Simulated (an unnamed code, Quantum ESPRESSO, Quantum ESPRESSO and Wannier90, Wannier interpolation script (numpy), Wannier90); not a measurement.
# Berry curvature and Hall response of FeGe

How large a transverse current does the Berry curvature of FeGe drive, and how does it follow the filling?

Calculated with Quantum ESPRESSO and Wannier90; PBE, plane waves, spinors with spin–orbit coupling; Wannier interpolation.

The database entry behind the starting cell differs from later determinations by our own check (about 0.2 % short), so it need not match the best structure at ambient conditions.

**1. The structure**

The structure is cubic, space group P2_13 (No. 198). The conventional cell has a = 4.689 Å, b = 4.689 Å, c = 4.689 Å, α = 90.00°, β = 90.00°, γ = 90.00°. Nearest to Fe lie 7 Ge at 2.38 to 2.64 Å. Ge has 7 Fe at 2.38 to 2.64 Å nearest. Farther neighbours are not listed.

The cell is taken from the Crystallography Open Database. 

**2. Self-consistent run**

Anomalous and spin Hall currents need spin–orbit coupling here, so the states are spinors from the start. The run fixes the density and the energy scale for the windows of the Wannier step. With the coupling on, the direction of the moments lowers the symmetry and decides which components may be finite.

Starting order: parallel moments, majority spin along (0.00, 0.00, 1.00).

The input, scf.in:

```
&control
  calculation = 'scf', prefix = 'w', outdir = './tmp', pseudo_dir = './pseudo'
/
&system
  ibrav = 0, nat = 8, ntyp = 2
  ecutwfc = 68
  occupations = 'smearing', smearing = 'fd', degauss = 0.003675
  nbnd = 179
  noncolin = .true., lspinorb = .true.
  starting_magnetization(1) = 0.262, angle1(1) = 0.0000, angle2(1) = 0.0000
/
&electrons
  conv_thr = 1e-09, mixing_beta = 0.4, mixing_mode = 'plain', electron_maxstep = 100
/
CELL_PARAMETERS angstrom
 4.68900000 0.00000000 0.00000000
 0.00000000 4.68900000 0.00000000
 0.00000000 0.00000000 4.68900000
ATOMIC_SPECIES
 Fe 1.0 Fe.upf
 Ge 1.0 Ge.upf
ATOMIC_POSITIONS crystal
 Fe 0.13500000 0.13500000 0.13500000
 Fe 0.36500000 0.86500000 0.63500000
 Fe 0.63500000 0.36500000 0.86500000
 Fe 0.86500000 0.63500000 0.36500000
 Ge 0.84200000 0.84200000 0.84200000
 Ge 0.65800000 0.15800000 0.34200000
 Ge 0.34200000 0.65800000 0.15800000
 Ge 0.15800000 0.34200000 0.65800000
K_POINTS automatic
 4 4 4 0 0 0
```

On the command line:

```bash
$ OMP_NUM_THREADS=1 mpirun -n 8 pw.x -nk 8 -in scf.in > scf.out
```

Log:

```text
[excerpt: banner, timings and solver notes left out]
Program PWSCF v.7.5 starts
     bravais-lattice index     =            0
     lattice parameter (alat)  =       8.8609  a.u.
     unit-cell volume          =     695.7245 (a.u.)^3
     number of atoms/cell      =            8
     number of atomic types    =            2
     number of electrons       =       120.00
     number of Kohn-Sham states=          179
     kinetic-energy cutoff     =      68.0000  Ry
     charge density cutoff     =     272.0000  Ry
     scf convergence threshold =      1.0E-09
     mixing beta               =       0.4000
     number of iterations used =            8  plain     mixing
     Exchange-correlation= PBE
                           (   1   4   3   4   0   0   0)
     Noncollinear calculation with spin-orbit
     celldm(1)=   8.860926  celldm(2)=   0.000000  celldm(3)=   0.000000
     celldm(4)=   0.000000  celldm(5)=   0.000000  celldm(6)=   0.000000
     crystal axes: (cart. coord. in units of alat)
               a(1) = (   1.000000   0.000000   0.000000 )
               a(2) = (   0.000000   1.000000   0.000000 )
               a(3) = (   0.000000   0.000000   1.000000 )
     reciprocal axes: (cart. coord. in units 2 pi/alat)
               b(1) = (  1.000000  0.000000  0.000000 )
               b(2) = (  0.000000  1.000000  0.000000 )
               b(3) = (  0.000000  0.000000  1.000000 )
     PseudoPot. # 1 for Fe read from file:
     ./pseudo/Fe.upf
     Pseudo is Norm-conserving + core correction, Zval = 16.0
     Generated using ONCVPSP code by D. R. Hamann
     PseudoPot. # 2 for Ge read from file:
     ./pseudo/Ge.upf
     Pseudo is Norm-conserving + core correction, Zval = 14.0
     Generated using ONCVPSP code by D. R. Hamann
     atomic species   valence    mass     pseudopotential
     Fe               16.00     1.00000     Fe( 1.00)
     Ge               14.00     1.00000     Ge( 1.00)
      4 Sym. Ops. (no inversion) found ( 3 have fractional translation)
   Cartesian axes
     site n.     atom                  positions (alat units)
         1        Fe     tau(   1) = (   0.1350000   0.1350000   0.1350000  )
         2        Fe     tau(   2) = (   0.3650000   0.8650000   0.6350000  )
         3        Fe     tau(   3) = (   0.6350000   0.3650000   0.8650000  )
         4        Fe     tau(   4) = (   0.8650000   0.6350000   0.3650000  )
         5        Ge     tau(   5) = (   0.8420000   0.8420000   0.8420000  )
         6        Ge     tau(   6) = (   0.6580000   0.1580000   0.3420000  )
[... cut ...]
   -34.3081 -34.3081 -34.2866 -34.2866 -34.0218 -34.0218 -34.0198 -34.0198
    -7.3983  -7.3983  -7.3909  -7.3909  -7.3804  -7.3804  -7.3782  -7.3782
    -7.3741  -7.3741  -7.3721  -7.3721  -7.3663  -7.3663  -7.3553  -7.3553
    -6.8266  -6.8266  -6.8249  -6.8249  -6.8170  -6.8170  -6.8130  -6.8130
    -6.8002  -6.8002  -6.7961  -6.7961  -6.7830  -6.7830  -6.7803  -6.7803
    -6.7717  -6.7717  -6.7694  -6.7694  -6.7535  -6.7535  -6.7505  -6.7505
     7.2385   7.2385   7.3310   7.3310   8.3219   8.3219   8.3850   8.3850
    11.5689  11.5689  11.6198  11.6198  12.7349  12.7349  12.8332  12.8332
    14.5374  14.5374  14.6301  14.6301  15.0585  15.0585  15.3224  15.3224
    15.3312  15.3312  15.4265  15.4265  15.9285  15.9285  15.9502  15.9502
    16.1656  16.1656  16.3119  16.3119  16.3991  16.3991  16.4552  16.4552
    17.1269  17.1269  17.1325  17.1325  17.3420  17.3420  17.4105  17.4105
    17.5443  17.5443  17.7417  17.7417  18.5672  18.5672  18.8871  18.8871
    19.9584  19.9584  20.3569  20.3569  21.2860  21.2860  21.7905  21.7905
    22.9572  22.9572  23.0486  23.0486  23.5481  23.5481  23.7620  23.7620
    24.5157  24.5157  24.6041  24.6041  25.2543  25.2543  25.4218  25.4218
    27.5058  27.5058  27.7554  27.7554  27.7941  27.7941  27.9624  27.9624
    28.9430  28.9430  29.0714  29.0714  29.4084  29.4084  29.5412  29.5412
    30.9642  30.9642  31.1129  31.1129  32.7915  32.7915  32.8443  32.8443
    33.5026  33.5026  33.6140
     the Fermi energy is    17.7160 ev
!    total energy              =   -1716.92552702 Ry
     estimated scf accuracy    <          3.2E-10 Ry
     smearing contrib. (-TS)   =      -0.00411440 Ry
     internal energy E=F+TS    =   -1716.92141262 Ry
     The total energy is F=E-TS. E is the sum of the following terms:
     one-electron contribution =    -647.65025419 Ry
     hartree contribution      =     416.81842779 Ry
     xc contribution           =    -317.21646388 Ry
     ewald contribution        =   -1168.87312234 Ry
     total magnetization       =    -0.00    -0.00     4.57 Bohr mag/cell
     absolute magnetization    =     5.91 Bohr mag/cell
     convergence has been achieved in  20 iterations
     XML data file, charge density, pseudopotentials, collected wavefunctions
     Called by init_run:
     Called by electrons:
     Called by c_bands:
     Called by *egterg:
     Called by h_psi:
                                        0.00s GPU  (     420 calls)
     General routines
     Parallel routines
=------------------------------------------------------------------------------=
   JOB DONE.
=------------------------------------------------------------------------------=
=------------------------------------------------------------------------------=
   JOB DONE.
=------------------------------------------------------------------------------=
```

It took 11 min on 8 MPI ranks of Arm Neoverse V1, shared host.

This step gave:

- Fermi energy: 17.72 eV
- magnetization: 0, 0, 4.57 μB
- absolute magnetization: 5.91 μB

Spin moment in the sphere by atom:

```csv
atom,x (μB),y (μB),z (μB),size
Fe1,0.01,-0.01,1.29,1.29
Fe2,-0.01,0.01,1.29,1.29
Fe3,-0.01,-0.01,1.29,1.29
Fe4,0.01,0.01,1.29,1.29
Ge5,0.00,0.00,-0.06,0.06
Ge6,0.00,0.00,-0.06,0.06
Ge7,0.00,0.00,-0.06,0.06
Ge8,0.00,0.00,-0.06,0.06
```

The run ends ferromagnetic, in the typed pattern.

**3. States along a path**

A path that lies mostly off the mesh serves as the test of the interpolation.

The input, bands.in:

```
&control
  calculation = 'bands', prefix = 'w', outdir = './tmp', pseudo_dir = './pseudo', verbosity = 'low'
/
&system
  ibrav = 0, nat = 8, ntyp = 2
  ecutwfc = 68
  occupations = 'smearing', smearing = 'fd', degauss = 0.003675
  nbnd = 179
  noncolin = .true., lspinorb = .true.
  starting_magnetization(1) = 0.262, angle1(1) = 0.0000, angle2(1) = 0.0000
/
&electrons
  conv_thr = 1e-09, mixing_beta = 0.4, mixing_mode = 'plain', electron_maxstep = 100, diago_full_acc = .true.
/
CELL_PARAMETERS angstrom
 4.68900000 0.00000000 0.00000000
 0.00000000 4.68900000 0.00000000
 0.00000000 0.00000000 4.68900000
ATOMIC_SPECIES
 Fe 1.0 Fe.upf
 Ge 1.0 Ge.upf
ATOMIC_POSITIONS crystal
 Fe 0.13500000 0.13500000 0.13500000
 Fe 0.36500000 0.86500000 0.63500000
 Fe 0.63500000 0.36500000 0.86500000
 Fe 0.86500000 0.63500000 0.36500000
 Ge 0.84200000 0.84200000 0.84200000
 Ge 0.65800000 0.15800000 0.34200000
 Ge 0.34200000 0.65800000 0.15800000
 Ge 0.15800000 0.34200000 0.65800000
K_POINTS crystal_b
6
 0.00000000 0.00000000 0.00000000 10
 0.00000000 0.50000000 0.00000000 10
 0.50000000 0.50000000 0.00000000 10
 0.00000000 0.00000000 0.00000000 10
 0.50000000 0.50000000 0.50000000 10
 0.00000000 0.50000000 0.00000000 10
```

On the command line:

```bash
$ OMP_NUM_THREADS=1 mpirun -n 8 pw.x -nk 8 -in bands.in > bands.out
```

Log:

```text
[excerpt: banner, timings and solver notes left out]
[banner, memory and clock lines left out]
     bravais-lattice index     =            0
     lattice parameter (alat)  =       8.8609  a.u.
     unit-cell volume          =     695.7245 (a.u.)^3
     number of atoms/cell      =            8
     number of atomic types    =            2
     number of electrons       =       120.00
     number of Kohn-Sham states=          179
     kinetic-energy cutoff     =      68.0000  Ry
     charge density cutoff     =     272.0000  Ry
     Exchange-correlation= PBE
[...]
19.4581  19.4581  19.5995  19.5995  21.2350  21.2350  21.6254  21.6254
    21.7043  21.7043  22.0951  22.0951  22.1609  22.1609  22.4810  22.4810
    23.4502  23.4502  23.7050  23.7050  24.3152  24.3152  24.4973  24.4973
    26.9302  26.9302  27.0038  27.0038  28.6935  28.6935  28.7670  28.7670
    29.2612  29.2612  29.3017  29.3017  31.3209  31.3209  31.4290  31.4290
    33.0945  33.0945  33.1641  33.1641  34.2569  34.2569  34.3482  34.3482
    34.8872  34.8872  34.9096
     XML data file, pseudopotentials, collected wavefunctions
                                        0.00s GPU  (     403 calls)
                                        0.00s GPU  (     403 calls)
```

Run time: 7.5 min. Hardware: 8 MPI ranks.

**4. States on the Wannier mesh**

This interface needs every point of a uniform mesh, without symmetry, and many empty states for the outer window.

The input, nscf.in:

```
&control
  calculation = 'nscf', prefix = 'w', outdir = './tmp', pseudo_dir = './pseudo', verbosity = 'low'
/
&system
  ibrav = 0, nat = 8, ntyp = 2
  ecutwfc = 68
  occupations = 'smearing', smearing = 'fd', degauss = 0.003675
  nbnd = 282
  noncolin = .true., lspinorb = .true.
  starting_magnetization(1) = 0.262, angle1(1) = 0.0000, angle2(1) = 0.0000
  nosym = .true., noinv = .true.
/
&electrons
  conv_thr = 1e-09, mixing_beta = 0.4, mixing_mode = 'plain', electron_maxstep = 100, diago_full_acc = .true.
/
CELL_PARAMETERS angstrom
 4.68900000 0.00000000 0.00000000
 0.00000000 4.68900000 0.00000000
 0.00000000 0.00000000 4.68900000
ATOMIC_SPECIES
 Fe 1.0 Fe.upf
 Ge 1.0 Ge.upf
ATOMIC_POSITIONS crystal
 Fe 0.13500000 0.13500000 0.13500000
 Fe 0.36500000 0.86500000 0.63500000
 Fe 0.63500000 0.36500000 0.86500000
 Fe 0.86500000 0.63500000 0.36500000
 Ge 0.84200000 0.84200000 0.84200000
 Ge 0.65800000 0.15800000 0.34200000
 Ge 0.34200000 0.65800000 0.15800000
 Ge 0.15800000 0.34200000 0.65800000
K_POINTS crystal
27
 0.0000000000 0.0000000000 0.0000000000 0.03703704
 0.0000000000 0.0000000000 0.3333333333 0.03703704
 0.0000000000 0.0000000000 0.6666666667 0.03703704
 ... (the rest of the uniform mesh)
```

On the command line:

```bash
$ OMP_NUM_THREADS=1 mpirun -n 8 pw.x -nk 8 -in nscf.in > nscf.out
```

Log:

```text
[excerpt: banner, timings and solver notes left out]
[banner, memory and clock lines left out]
     bravais-lattice index     =            0
     lattice parameter (alat)  =       8.8609  a.u.
     unit-cell volume          =     695.7245 (a.u.)^3
     number of atoms/cell      =            8
     number of atomic types    =            2
     number of electrons       =       120.00
     number of Kohn-Sham states=          282
     kinetic-energy cutoff     =      68.0000  Ry
     charge density cutoff     =     272.0000  Ry
[...]
50.6210  50.6468  50.7829  50.8605  51.3808  51.5260  51.7048  51.7940
    53.2655  53.2912  53.6329  53.6453  54.0219  54.0412  54.3575  54.3760
    54.5345  54.5560  55.1314  55.1526  55.4127  55.4496  56.0024  56.0244
    56.2321  56.2649  56.2933  56.3273  56.3472  56.3989  56.7827  56.8872
    57.1236  57.1384
     the Fermi energy is    17.7055 ev
     (compare with:    17.7160 eV, computed in scf)
     XML data file, pseudopotentials, collected wavefunctions
                                        0.00s GPU  (     166 calls)
                                        0.00s GPU  (     166 calls)
```

Elapsed: 7.5 min, on 8 MPI ranks.

**5. Overlaps, projections and spin matrices**

Overlaps between neighbouring points give spreads and the position operator; the spin matrices serve the spin current.

The input, pw2wan.in:

```
&inputpp
  outdir = './tmp', prefix = 'w', seedname = 'w'
  write_mmn = .true., write_amn = .true., write_spn = .true., spn_formatted = .true.
/
```

On the command line:

```bash
$ OMP_NUM_THREADS=1 mpirun -n 8 pw2wannier90.x -in pw2wan.in > pw2wannier90.out
```

Log:

```text
[excerpt: banner, timings and solver notes left out]
[banner, memory and clock lines left out]
     Reading nscf_save data
     ./tmp/w.save/
     IMPORTANT: XC functional enforced from input :
     Exchange-correlation= PBE
                           (   1   4   3   4   0   0   0)
     Any further DFT definition will be discarded
     Please, verify this is what you really want
     Reading collected, re-writing distributed wavefunctions
      Spin CASE ( non-collinear )
  Wannier mode is: standalone
  -----------------
  *** Reading nnkp
  -----------------
[...]
0.135000    0.135000    0.135000  1  1  1    1.000000
[... cut ...]
  *** Compute  A projections
  Number of local k points =       27
  AMN calculated
  ---------------
  *** Compute  M
  ---------------
  Number of local k points =       27
  MMN calculated
  ------------------
  *** Compute  Spin
  ------------------
  Number of local k points =       27
  SPIN calculated
  *** Orbital terms are not computed
  *** SHC terms are not computed
  ----------------
  *** Write bands
  ----------------
  *** Plot info is not printed
  *** Parity info is not printed
  ------------
  *** Stop pp
  ------------
     Internal routines:
     Internal routines:
```

The job ended after 50 s (8 MPI ranks; 6.7 min of CPU time).

**6. Wannier90**

The subspace is chosen for smoothness across the zone with the frozen states kept; with no localisation steps the functions are the projections of the trial orbitals on that subspace.

The input, w.win:

```
num_wann = 104
num_bands = 210
exclude_bands = 1-72
dis_win_max = 55.88
dis_froz_max = 19.72
dis_num_iter = 100
dis_conv_tol = 1e-7
dis_mix_ratio = 0.8
num_iter = 0
conv_tol = 1e-6
conv_window = 4
num_print_cycles = 50
guiding_centres = true
spinors = true
spn_formatted = true
write_u_matrices = true
begin projections
f=0.135000,0.135000,0.135000:s;p;d
f=0.365000,0.865000,0.635000:s;p;d
f=0.635000,0.365000,0.865000:s;p;d
f=0.865000,0.635000,0.365000:s;p;d
f=0.842000,0.842000,0.842000:s;p
f=0.658000,0.158000,0.342000:s;p
f=0.342000,0.658000,0.158000:s;p
f=0.158000,0.342000,0.658000:s;p
end projections
begin unit_cell_cart
ang
 4.68900000 0.00000000 0.00000000
 0.00000000 4.68900000 0.00000000
 0.00000000 0.00000000 4.68900000
end unit_cell_cart
begin atoms_frac
Fe 0.13500000 0.13500000 0.13500000
Fe 0.36500000 0.86500000 0.63500000
Fe 0.63500000 0.36500000 0.86500000
Fe 0.86500000 0.63500000 0.36500000
Ge 0.84200000 0.84200000 0.84200000
Ge 0.65800000 0.15800000 0.34200000
Ge 0.34200000 0.65800000 0.15800000
Ge 0.15800000 0.34200000 0.65800000
end atoms_frac
mp_grid = 3 3 3
begin kpoints
 0.0000000000 0.0000000000 0.0000000000
 0.0000000000 0.0000000000 0.3333333333
 0.0000000000 0.0000000000 0.6666666667
 ... (the rest of the uniform mesh)
end kpoints
```

On the command line:

```bash
$ OMP_NUM_THREADS=1 mpirun -n 8 wannier90.x w > wannier90.out
```

Log:

```text
[excerpt: banners, tables of k-points and intermediate centres left out]
                                    SYSTEM
                                    ------
                              Lattice Vectors (Ang)
                    a_1     4.689000   0.000000   0.000000
                    a_2     0.000000   4.689000   0.000000
                    a_3     0.000000   0.000000   4.689000
                   Unit Cell Volume:     103.09573  (Ang^3)
                        Reciprocal-Space Vectors (Ang^-1)
                    b_1     1.339984   0.000000   0.000000
                    b_2     0.000000   1.339984   0.000000
                    b_3     0.000000   0.000000   1.339984
 *----------------------------------------------------------------------------*
 |   Site       Fractional Coordinate          Cartesian Coordinate (Ang)     |
 +----------------------------------------------------------------------------+
 | fe   1   0.13500   0.13500   0.13500   |    0.63301   0.63301   0.63301    |
 | fe   2   0.36500   0.86500   0.63500   |    1.71148   4.05598   2.97751    |
 | fe   3   0.63500   0.36500   0.86500   |    2.97751   1.71148   4.05598    |
 | fe   4   0.86500   0.63500   0.36500   |    4.05598   2.97751   1.71148    |
 | ge   1   0.84200   0.84200   0.84200   |    3.94814   3.94814   3.94814    |
[... cut ...]
  WF centre and spread   86  (  3.051712,  0.834293,  1.673276 )     1.33871108
  WF centre and spread   87  (  3.012372,  0.709045,  1.508329 )     1.38265307
  WF centre and spread   88  (  3.015717,  0.707138,  1.510198 )     1.33869270
  WF centre and spread   89  (  1.602512,  3.086483,  0.741983 )     1.34875187
  WF centre and spread   90  (  1.602741,  3.086255,  0.741755 )     1.29618357
  WF centre and spread   91  (  1.508286,  3.012319,  0.709121 )     1.38269554
  WF centre and spread   92  (  1.510174,  3.015648,  0.707102 )     1.33873609
  WF centre and spread   93  (  1.635385,  3.180693,  0.667856 )     1.38269227
  WF centre and spread   94  (  1.637288,  3.178793,  0.671224 )     1.33871108
  WF centre and spread   95  (  1.676628,  3.053545,  0.836171 )     1.38265307
  WF centre and spread   96  (  1.673283,  3.051638,  0.834302 )     1.33869270
  WF centre and spread   97  (  0.741988,  1.602517,  3.086483 )     1.34875187
  WF centre and spread   98  (  0.741759,  1.602745,  3.086255 )     1.29618357
  WF centre and spread   99  (  0.836214,  1.676681,  3.053621 )     1.38269554
  WF centre and spread  100  (  0.834326,  1.673352,  3.051602 )     1.33873609
  WF centre and spread  101  (  0.709115,  1.508307,  3.012356 )     1.38269227
  WF centre and spread  102  (  0.707212,  1.510207,  3.015724 )     1.33871108
  WF centre and spread  103  (  0.667872,  1.635455,  3.180671 )     1.38265307
  WF centre and spread  104  (  0.671217,  1.637362,  3.178802 )     1.33869270
  Sum of centres and spreads (243.828000,243.828000,243.828000 )   127.87040731
         Spreads (Ang^2)       Omega I      =    71.640411722
        ================       Omega D      =     0.003841102
                               Omega OD     =    56.226154935
    Final Spread (Ang^2)       Omega Total  =   127.870407759
 Writing checkpoint file w.chk... done
 *---------------------------------------------------------------------------*
 |                               PLOTTING                                    |
 *---------------------------------------------------------------------------*
 *===========================================================================*
 *===========================================================================*
 All done: wannier90 exiting
```

Wannier90's subspace iteration was stopped at its cap, which is common practice; the check of the interpolation is the first test of the model.

Read from the output:

* gauge-invariant spread: 71.64 Å²
* diagonal spread: 0.003841 Å²
* off-diagonal spread: 56.23 Å²
* total spread: 127.9 Å²

[end of part 1 of 3]

[Logs and program files are shortened in this print: banners, set-up blocks, solver, clock and traceback lines can be left out without a mark of their own.]

[Logs are printed without paths, hosts, clocks, repeated set-up lines and the standing remarks that a program may print on its own settings, such as how far it seeks lower states.]

[Hosts, paths, dates, database ids (printed as entryN), source tags and the programs' standing remarks are cut or masked in the printed files.]

[Where a cell is said to come from a database of computed structures, the database is the Materials Project.]

[Lattice constants of own cells that a recipe calls measured were typed without a cited source.]
